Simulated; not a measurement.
Records of electronic-structure calculations.

```cif
data_natis2
_symmetry_space_group_name_H-M 'P-3m1'
_symmetry_Int_Tables_number 164
_cell_length_a 3.5574
_cell_length_b 3.5574
_cell_length_c 6.7208
_cell_angle_alpha 90.000
_cell_angle_beta 90.000
_cell_angle_gamma 120.000
_cell_volume 73.66
loop_
_atom_site_label
_atom_site_type_symbol
_atom_site_symmetry_multiplicity
_atom_site_Wyckoff_symbol
_atom_site_fract_x
_atom_site_fract_y
_atom_site_fract_z
_atom_site_occupancy
Na1 Na 1 b 0.00000 0.00000 0.50000 1
Ti1 Ti 1 a 0.00000 0.00000 0.00000 1
S1 S 2 d 0.33333 0.66667 0.21106 1
_calc_subject 'Screened interactions in NaTiS2 (P-3m1)'
_calc_method 'DFT, LDA, plane waves, PAW (and 1 further level or step)'
_calc_program 'unnamed code'
_calc_settings_of_one_run 'cutoff 420 eV, 12×12×4 k-mesh, smearing width 0.08 eV, default PAW, coordination {"Ti": "octahedral"}, magnetic state non-magnetic by constraint, PAW set soft 2'
_calc_cost '3 runs, 11 min in all on 4 threads of Arm Neoverse V2, shared host (the runs of this entry)'
_calc_notes 'This run has no spin polarisation although its electron count is odd. The cell and positions are those that the Materials Project relaxed with its own functionals (PBE, PBE+U or r2SCAN), kept fixed. The bands cross the Fermi level under this constraint, which need not be the crystal’s state: magnetic order, correlation or a lattice distortion may open a gap.'
_calc_ti_t2g 'U 2.40 eV, U′ 1.72 eV, J 0.33 eV, bare V 13.1 eV'
_calc_ti_d 'U 2.48 eV, U′ 1.84 eV, J 0.30 eV, bare V 12.8 eV'
_calc_method 'constrained RPA on non-magnetic LDA, 6×6×4 mesh, static'
```

[Paths, hosts, dates, memory and timing lines, banners, echoed tables and standing remarks are left out of the program output.]

[Logs are printed without paths, hosts, clocks, repeated set-up lines and the standing remarks that a program may print on its own settings, such as how far it seeks lower states.]

[Runs of the session that timed out or met a known fault of the program may be left out.]

[Hosts, paths, dates, database ids (printed as entryN), source tags and the programs' standing remarks are cut or masked in the printed files.]
